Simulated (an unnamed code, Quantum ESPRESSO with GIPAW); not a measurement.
# Mg6Li2O7: NMR lines of the sites in substituted MgO

Aim: build a small model, relax it by DFT, and compute the NMR parameters of every atom, sorted by its surroundings. The system is Mg6Li2O7, made from MgO: 2 Mg replaced by Li, one O taken out.

### 1. DFT relaxation

NMR parameters follow bond lengths and angles closely, so the start is relaxed by DFT first. Cell and atoms are free.

This step: DFT, PBE, plane-wave PAW, default files, scalar-relativistic, relaxation (unnamed code).

Contents of input.yaml:

```yaml
crystal:
  lattice:
    - [6.615574, 0.0, 0.0]
    - [-3.307787, 5.729255, 0.0]
    - [0.0, 0.0, 4.982882]
  atoms:
    - { symbol: Mg, position: [0.333575, 0.167422, 0.503745] }
    - { symbol: Mg, position: [0.326029, 0.671439, 0.509081] }
    - { symbol: Mg, position: [0.826034, 0.162319, 0.503601] }
    - { symbol: Mg, position: [0.827692, 0.668044, 0.508781] }
    - { symbol: Mg, position: [0.169241, 0.832418, 0.000478] }
    - { symbol: Mg, position: [0.67091, 0.336866, 0.995726] }
    - { symbol: Li, position: [0.170336, 0.333329, 0.003785] }
    - { symbol: Li, position: [0.674388, 0.841677, 0.000202] }
    - { symbol: O, position: [0.342189, 0.170922, 0.902496] }
    - { symbol: O, position: [0.326324, 0.665122, 0.90274] }
    - { symbol: O, position: [0.838636, 0.163413, 0.905868] }
    - { symbol: O, position: [0.828781, 0.666492, 0.903909] }
    - { symbol: O, position: [0.169071, 0.337933, 0.393962] }
    - { symbol: O, position: [0.171089, 0.848202, 0.409129] }
    - { symbol: O, position: [0.668692, 0.835627, 0.407483] }
  symmetry: { detect: false }
kpoints:
  mp_grid: { grid: [2, 2, 2] }
scf:
  occupations: { method: fermi_dirac, width: 0.05 }
hamiltonian:
  xc: pbe
output:
  forces: true
  stress: true
relax:
  f_tol: 0.03
  max_steps: 100
  escape_saddle: false
  cell: { stress_tol: 0.3, fix: [] }
```

On the command line:

```
$ dft run input.yaml --threads 4 --pin off --max-ram 8192MiB --backend cpu --events-out ev --progress --plain --runs-dir out
```

Numbers of over 12 decimals in the logs are rounded to 6 here.

What it wrote:

```text
Engine: dft, x86_64-unknown-linux-gnu
Pseudopotentials: kind: paw
Pseudopotential: Mg, paw, valence charge 10, recommended cutoff 420 eV (normal), Mg.paw
Pseudopotential: Li, paw, valence charge 3, recommended cutoff 420 eV (normal), Li.paw
Pseudopotential: O, paw, valence charge 6, recommended cutoff 420 eV (normal), O.paw
Functional definition: PBE
  parameter kappa = 0.804
  parameter beta = 0.066725
  exchange = pbe_x(kappa = kappa, mu = beta*pi^2/3)
  correlation = pbe_c(beta = beta)
Crystal: 15 atoms, lattice volume = 188.863 Å³
Basis set: ecut = 420 eV, 3677 PW (Γ), exchange–correlation on 90×90×72 points (8 copies of the dense FFT grid, shifted against one another)
Bands: 69, of which v1, the nominal top of the filled ones, is band 54 counted from 1 (53 counted from 0)
Symmetry: 1 space group operations
k-points: 8
Non-local potential: Mg, projectors of the file, l = 0: 3, l = 1: 2, l = 2: 1
Non-local potential: Li, projectors of the file, l = 0: 3, l = 1: 2, l = 2: 1
Non-local potential: O, projectors of the file, l = 0: 2, l = 1: 2, l = 2: 1
PAW form: soft (Blöchl's): semilocal exchange-correlation on the pseudo side does not see the compensation charge
PAW one-centre angular grid: Mg, 110 points (default); XC on 64 Gauss nodes
PAW one-centre angular grid: Li, 110 points (default); XC on 64 Gauss nodes
PAW one-centre angular grid: O, 110 points (default); XC on 64 Gauss nodes
Initial density: superposition of atomic densities (neutral atoms: chi_scale 0, normalization atom), corrected by the library's trained network
Initial wavefunctions: pseudopotential atomic-orbital guess
Functional: x = pbe(κ = 0.804, μ = 0.219515), c = pbe(β = 0.066725)
SCF iter   1: F=—  HF=-15937.616698 eV  |F-HF|=—  |Δ(HF+E_count)|=         —  Δρ=6.93e-3  dr2=1.46e-1  ethr=1.77e-3  ⟨swp⟩=5.8  Hψ=2193  notcnv=0  defer=42
preconditioner: auto → LDOS  [insulator: Δε(μ)=0.283 eV  Ē_g=12.779 eV  σ=0.050 eV  W_gap=0.64  n_scr=44 (ndim 8)  ℏωp=20.2 eV  f_vac=0.023  D(μ)=4.01/eV (n_scr^D=26)  ε∞_Penn≈3.5  β→1.0]
SCF iter   2: F=—  HF=-15937.590666 eV  |F-HF|=—  |Δ(HF+E_count)|=   2.60e-2  Δρ=5.26e-3  dr2=1.07e-1  ethr=1.35e-4  ⟨swp⟩=3.1  Hψ=939  notcnv=0  defer=58
SCF iter   3: F=—  HF=-15937.582903 eV  |F-HF|=—  |Δ(HF+E_count)|=   7.76e-3  Δρ=1.84e-3  dr2=1.43e-2  ethr=9.95e-5  ⟨swp⟩=2.0  Hψ=629  notcnv=0  defer=58
SCF iter   4: F=—  HF=-15937.581189 eV  |F-HF|=—  |Δ(HF+E_count)|=   1.71e-3  Δρ=8.54e-4  dr2=1.01e-3  ethr=1.32e-5  ⟨swp⟩=1.1  Hψ=495  notcnv=0  defer=58
SCF iter   5: F=—  HF=-15937.581101 eV  |F-HF|=—  |Δ(HF+E_count)|=   8.85e-5  Δρ=5.93e-4  dr2=9.00e-4  ethr=9.34e-7  ⟨swp⟩=2.0  Hψ=650  notcnv=0  defer=58
SCF iter   6: F=—  HF=-15937.581077 eV  |F-HF|=—  |Δ(HF+E_count)|=   2.41e-5  Δρ=4.08e-4  dr2=4.45e-4  ethr=8.34e-7  ⟨swp⟩=1.0  Hψ=494  notcnv=0  defer=58
SCF iter   7: F=—  HF=-15937.581050 eV  |F-HF|=—  |Δ(HF+E_count)|=   2.67e-5  Δρ=1.79e-4  dr2=8.31e-5  ethr=4.12e-7  ⟨swp⟩=1.0  Hψ=494  notcnv=0  defer=58
SCF iter   8: F=—  HF=-15937.580661 eV  |F-HF|=—  |Δ(HF+E_count)|=   3.89e-4  Δρ=6.43e-5  dr2=1.14e-5  ethr=7.70e-8  ⟨swp⟩=2.0  Hψ=924  notcnv=0  defer=58
SCF iter   9: F=—  HF=-15937.580660 eV  |F-HF|=—  |Δ(HF+E_count)|=   5.45e-7  Δρ=2.51e-5  dr2=1.73e-6  ethr=1.05e-8  ⟨swp⟩=1.4  Hψ=497  notcnv=0  defer=58
SCF iter  10: F=—  HF=-15937.580660 eV  |F-HF|=—  |Δ(HF+E_count)|=   9.99e-8  Δρ=7.81e-6  dr2=1.61e-7  ethr=1.60e-9  ⟨swp⟩=2.0  Hψ=555  notcnv=0  defer=58
SCF iter  11: F=-15937.580660 eV  HF=-15937.580660 eV  |F-HF|=6.57e-9  |Δ(HF+E_count)|=   9.51e-9  Δρ=2.91e-6  dr2=1.41e-8  ethr=9.26e-11  ⟨swp⟩=4.0  Hψ=1660  notcnv=0
SCF 1 converged in 11 iterations: F = -15937.580660 eV  dr2 = 1.41e-8
[... from here on, the SCF cycles and remarks between the steps are left out, and one step in 2 is shown ...]
[...]
relax step  24: F+E_penalty+E_count = -15942.03532253 eV  Δ(F+E_penalty+E_count) = -2.659e-4 eV  max|allowed force component| = 1.766e-2 eV/Å  Δτ_max = 0.0129 Å  P = -0.008 GPa  Ω = 188.802 Å³  energy of the carried Pulay correction = -1.652e-3 eV  (6 SCF iters, dr2 threshold 6.36e-7 eV, accepted)
relax step  25: F+E_penalty+E_count = -15942.03691062 eV  Δ(F+E_penalty+E_count) = -1.588e-3 eV  max|allowed force component| = 1.764e-2 eV/Å  Δτ_max = 0.0000 Å  P = -0.003 GPa  Ω = 188.802 Å³  stress off target by 8.23e-2 GPa  SCF on the basis re-selected at this cell (its energy is not comparable with the rows above)  (4 SCF iters)
basis re-selected at this cell: Δ(F+E_penalty+E_count) = -1.588e-3 eV, ΔP = +0.005 GPa vs the last step (what re-selecting the basis moved, of the pressure what is left beyond the Pulay correction that the steps carried, after the strain that the cell walked since its last selection, with what the two solves' SCF thresholds leave and, on support functions, any second-order correction that the steps lacked; it is no m [...]
SCF converged after 4 iterations
Free energy (F): -15942.036911 eV
Harris-Foulkes:  -15942.036911 eV  (|F-HF|=2.93e-8)
Internal energy: -15942.036911 eV  (E = F + TS)
E sigma→0 (E₀):  -15942.036911 eV
Fermi energy:    5.014251 eV
--- Per-component energies (eV) ---
  E_band       = -2318.323983
  E_kinetic    = 1743.101363
  E_local      = -13108.205131  (includes V_loc(G=0)·N_el)
  E_nonlocal   = 839.867152
  E_hartree    = 4783.663924
  E_xc         = -722.761397
  E_vxc        = -925.204724  (∫ρ·V_xc dr)
  E_paw        = -2899.752134  (= ΣΔE_a)
  E_vpaw       = -435.228803  (= ΣTr[D̂ρ^β])
  E_aug_tail   = 0.017296  (compensation charges beyond the density's cutoff)
  E_ewald      = -6577.967985
  E_smearing   = -0.000000  (= −TS)
  E_closure    = -0.000000  (closes the sum)
  Σ components = -15942.036911   (vs F -15942.036911, Δ=0.00e0)
--- Forces (eV/Å), atoms counted from 1 ---
  atom   1  Mg    -0.00503004    -0.01763729     0.00074592
  atom   2  Mg    -0.01001330     0.00764620     0.00046425
  atom   3  Mg     0.00282701    -0.00153712     0.00037792
  atom   4  Mg     0.01143764     0.01329703     0.00071070
  atom   5  Mg    -0.00964558     0.00657218     0.00040394
  atom   6  Mg    -0.00181852     0.00074981     0.00000739
  atom   7  Li     0.00082793     0.00384916     0.00009862
  atom   8  Li    -0.00327359    -0.00400126     0.00005170
  atom   9  O     -0.00480395     0.01275765    -0.00028986
  atom  10  O      0.01559045    -0.01008126    -0.00019206
  atom  11  O      0.01203310    -0.00691100    -0.00024435
  atom  12  O     -0.01209588    -0.00147316    -0.00013843
  atom  13  O      0.00848187     0.01029984    -0.00085294
  atom  14  O      0.00010769    -0.00120702    -0.00037686
  atom  15  O     -0.00463315    -0.01231157    -0.00076693
  max |Σ_I F_I| component: 1.22e-5 eV/Å
--- Stress (GPa, compression-positive) ---
        0.046537      -0.011946      -0.000874
       -0.011944       0.026377       0.000176
       -0.000874       0.000176      -0.082250
  P = ⅓ Tr σ = -0.0031 GPa (-0.031 kbar)
--- Relaxed structure (22 steps of the walk, 21 accepted, 3 SCFs on fresh bases) ---
  F+E_penalty+E_count = -15942.03691062 eV   max|allowed force component| = 1.764e-2 eV/Å   (the final SCF, on the basis selected at the relaxed cell)
  cell:  # Å, volume = 188.8022 Å³
    - [7.940228, -0.125259, 0.000152248]
    - [-4.078592, 6.814572, -0.000149354]
    - [0.000114674, -6.369048802381919e-5, 3.522536]
  atoms:
    - { symbol: Mg, position: [0.320233, 0.193325, 0.456660] }
    - { symbol: Mg, position: [0.362011, 0.640900, 0.456775] }
    - { symbol: Mg, position: [0.915205, 0.087757, 0.456778] }
    - { symbol: Mg, position: [0.809577, 0.682744, 0.456654] }
    - { symbol: Mg, position: [0.157885, 0.845007, -0.043334] }
    - { symbol: Mg, position: [0.706467, 0.296525, 0.956667] }
    - { symbol: Li, position: [0.122433, 0.388820, -0.043207] }
    - { symbol: Li, position: [0.614106, 0.880616, -0.043207] }
    - { symbol: O, position: [0.422886, 0.163473, 0.956658] }
    - { symbol: O, position: [0.299192, 0.703712, 0.956794] }
    - { symbol: O, position: [0.843141, 0.159865, 0.956809] }
    - { symbol: O, position: [0.839370, 0.580065, 0.956650] }
    - { symbol: O, position: [0.196037, 0.347714, 0.456802] }
    - { symbol: O, position: [0.079224, 0.923720, 0.456691] }
    - { symbol: O, position: [0.655221, 0.806982, 0.456798] }
```

It took 98 s on 4 threads of AMD EPYC 7571, shared host; peak memory 0.68 GiB.

Step by step (22 of 25):

| step | energy less that of the first step (eV) | largest force component (eV/Å) | pressure (GPa) | volume (Å³) |
| --- | --- | --- | --- | --- |
| 1 | 0.0000 | 2.4282 | -0.06 | 188.86 |
| 2 | -1.0464 | 0.9100 | -1.01 | 195.29 |
| 3 | -1.3442 | 0.4973 | -0.39 | 199.86 |
| 4 | -1.4484 | 0.1946 | 0.22 | 198.43 |
| 6 | -1.5956 | 0.3431 | 0.45 | 195.04 |
| 7 | -1.8898 | 0.7586 | 1.49 | 188.81 |
| 8 | -2.4163 | 0.9938 | 2.19 | 183.68 |
| 9 | -2.8712 | 0.9706 | 4.29 | 178.72 |
| 10 | -3.2401 | 0.3647 | -1.41 | 188.86 |
| 11 | -3.3144 | 0.2798 | -0.09 | 186.90 |
| 12 | -3.3514 | 0.3572 | 0.10 | 187.56 |
| 14 | -3.5722 | 0.3965 | -0.95 | 185.38 |
| 15 | -3.6682 | 0.1381 | -1.11 | 183.50 |
| 16 | -3.3555 | 1.0728 | 4.39 | 178.49 |
| 17 | -3.6911 | 0.0740 | 0.42 | 181.41 |
| 18 | -3.6940 | 0.0282 | 0.01 | 182.01 |
| 19* | -4.2567 | 0.0391 | 3.31 | 182.01 |
| 20 | -4.3945 | 0.2020 | -0.10 | 188.41 |
| 22 | -4.4222 | 0.0276 | -0.01 | 188.19 |
| 23* | -4.4544 | 0.0280 | 0.25 | 188.19 |
| 24 | -4.4547 | 0.0177 | -0.01 | 188.80 |
| 25* | -4.4563 | 0.0176 | 0.00 | 188.80 |

Relaxation steps marked * repeat the geometry before them on a plane-wave basis chosen anew for their cell, so energy and pressure can jump there. Other such steps can lie between the rows shown. Relaxation step 16 was tried and not accepted.

| cell as run | before | after | change |
| --- | --- | --- | --- |
| a (Å) | 6.616 | 7.941 | +20.0 % |
| b (Å) | 6.616 | 7.942 | +20.0 % |
| c (Å) | 4.983 | 3.523 | -29.3 % |
| γ (°) | 120.00 | 121.80 | +1.5 % |
| volume (Å³/atom) | 12.59 | 12.59 | -0.0 % |

The atoms that moved most (Å, as changes of fractional coordinates times the final cell):

| atom | dx | dy | dz | length |
| --- | --- | --- | --- | --- |
| O14 | -1.037 | 0.526 | 0.168 | 1.175 |
| Mg3 | 1.012 | -0.519 | -0.165 | 1.149 |
| O12 | 0.437 | -0.590 | 0.186 | 0.757 |
| Li7 | -0.607 | 0.384 | -0.166 | 0.737 |
| Li8 | -0.637 | 0.273 | -0.153 | 0.710 |
| O9 | 0.671 | -0.061 | 0.191 | 0.700 |
| Mg6 | 0.447 | -0.279 | -0.138 | 0.545 |
| Mg2 | 0.410 | -0.213 | -0.184 | 0.497 |

Final coordinates:

```xyz
15
Lattice="7.9402 -0.1253 0.0002 -4.0786 6.8146 -0.0001 0.0001 -0.0001 3.5225" Properties=species:S:1:pos:R:3 pbc="T T T"
Mg    1.7543    1.2773    1.6086
Mg    0.2605    4.3221    1.6090
Mg    6.9091    0.4834    1.6091
Mg    3.6436    4.5512    1.6086
Mg   -2.1928    5.7386   -0.1527
Mg    4.4002    1.9321    3.3700
Li   -0.6137    2.6343   -0.1522
Li    1.2845    5.9241   -0.1522
O     2.6912    1.0610    3.3699
O    -0.4944    4.7580    3.3703
O     6.0428    0.9837    3.3705
O     4.2991    3.8477    3.3699
O     0.1384    2.3449    1.6091
O    -3.1384    6.2848    1.6086
O     1.9113    5.4171    1.6091
```

### 2. Electric field gradients

Nuclei with spin above ½ feel the field gradient, which sets the width and offset of their lines. It is a ground-state property, so one SCF run gives it.

This step: DFT, PBE, plane waves, default PAW files, scalar-relativistic, field gradients, on the relaxed atoms.

Contents of input.yaml:

```yaml
crystal:
  lattice:
    - [7.9402285, -0.12525919, 0.00015225]
    - [-4.07859189, 6.81457191, -0.00014935]
    - [0.00011467, -6.369e-05, 3.52253596]
  atoms:
    - { symbol: Mg, position: [0.32023334, 0.19332468, 0.45665968] }
    - { symbol: Mg, position: [0.36201056, 0.64089969, 0.45677478] }
[... 7 atom lines left out ...]
    - { symbol: O, position: [0.2991916, 0.7037117, 0.95679387] }
    - { symbol: O, position: [0.84314139, 0.15986525, 0.95680863] }
    - { symbol: O, position: [0.83937008, 0.58006535, 0.95665014] }
    - { symbol: O, position: [0.19603702, 0.34771438, 0.45680236] }
    - { symbol: O, position: [0.07922377, 0.92372011, 0.45669086] }
    - { symbol: O, position: [0.65522143, 0.80698214, 0.45679808] }
  symmetry: { detect: false }
kpoints:
  mp_grid: { grid: [3, 3, 3] }
scf:
  occupations: { method: fixed }
hamiltonian:
  xc: pbe
  pseudopotentials: { kind: paw, frozen_core: stored }
output:
  forces: true
  stress: true
  efg: { quadrupole_moments_barn: { Mg: 0.1994, Li: -0.0401, O: -0.02558 } }
```

On the command line:

```
$ dft run input.yaml --threads 2 --pin off --max-ram 5120MiB --backend cpu --events-out ev --progress --plain --runs-dir out
```

What it wrote:

```text
[... set-up, SCF cycles and energies left out ...]
--- PAW observables at the nuclei: V_zz in 10²¹ V/m², potentials from the cell's mean, atoms counted from 1 ---
  atom   1  Mg V_zz =    +1.733162   η = 0.3119   by run symmetry: not_imposed   C_q = +8.3564 MHz
            electrostatic potential = -1100.613324 V   contact ρ = none
  atom   2  Mg V_zz =    +2.441153   η = 0.1578   by run symmetry: not_imposed   C_q = +11.7699 MHz
            electrostatic potential = -1101.089064 V   contact ρ = none
  atom   3  Mg V_zz =    +1.738578   η = 0.4897   by run symmetry: not_imposed   C_q = +8.3825 MHz
            electrostatic potential = -1100.325066 V   contact ρ = none
  atom   4  Mg V_zz =    +1.732828   η = 0.3117   by run symmetry: not_imposed   C_q = +8.3548 MHz
            electrostatic potential = -1100.613240 V   contact ρ = none
  atom   5  Mg V_zz =    -1.826592   η = 0.8386   by run symmetry: not_imposed   C_q = -8.8069 MHz
            electrostatic potential = -1100.191167 V   contact ρ = none
  atom   6  Mg V_zz =    +6.418002   η = 0.1780   by run symmetry: not_imposed   C_q = +30.9442 MHz
            electrostatic potential = -1100.042236 V   contact ρ = none
  atom   7  Li V_zz =    +0.192170   η = 0.7831   by run symmetry: not_imposed   C_q = -0.1863 MHz
            electrostatic potential = -168.410989 V   contact ρ = none
  atom   8  Li V_zz =    +0.192295   η = 0.7800   by run symmetry: not_imposed   C_q = -0.1865 MHz
            electrostatic potential = -168.410849 V   contact ρ = none
  atom   9  O  V_zz =    -2.523824   η = 0.6194   by run symmetry: not_imposed   C_q = +1.5610 MHz
            electrostatic potential = -619.816177 V   contact ρ = none
  atom  10  O  V_zz =    -1.206663   η = 0.3474   by run symmetry: not_imposed   C_q = +0.7463 MHz
            electrostatic potential = -620.466921 V   contact ρ = none
  atom  11  O  V_zz =    -2.722847   η = 0.2009   by run symmetry: not_imposed   C_q = +1.6841 MHz
            electrostatic potential = -620.056958 V   contact ρ = none
  atom  12  O  V_zz =    -2.523323   η = 0.6201   by run symmetry: not_imposed   C_q = +1.5607 MHz
            electrostatic potential = -619.816084 V   contact ρ = none
  atom  13  O  V_zz =    -1.807249   η = 0.9544   by run symmetry: not_imposed   C_q = +1.1178 MHz
            electrostatic potential = -620.474569 V   contact ρ = none
  atom  14  O  V_zz =    -1.637670   η = 0.8996   by run symmetry: not_imposed   C_q = +1.0129 MHz
            electrostatic potential = -619.866315 V   contact ρ = none
  atom  15  O  V_zz =    -1.806977   η = 0.9552   by run symmetry: not_imposed   C_q = +1.1177 MHz
            electrostatic potential = -620.475298 V   contact ρ = none
```

It took 9.7 s on 2 threads of Intel Xeon at 2.30GHz, shared host; peak memory 0.49 GiB; 15 s of CPU time.

The largest coupling is 30.9 MHz, on Mg6 (Mg[3]).

(Continued in part 2 of 2.)

[Banner, clock, file and message-heading lines were taken out of the pw.x and gipaw.x logs.]

[Logs are printed without paths, hosts, clocks, repeated set-up lines and the standing remarks that a program may print on its own settings, such as how far it seeks lower states.]

[Hosts, paths, dates, database ids (printed as entryN), source tags and the programs' standing remarks are cut or masked in the printed files.]

[Where a shifted k mesh is named, it is that of the shielding runs; field gradients and relaxations by the unnamed code can have run on the unshifted mesh.]

[This study's Quantum ESPRESSO runs used a patched development version (8.0dev).]
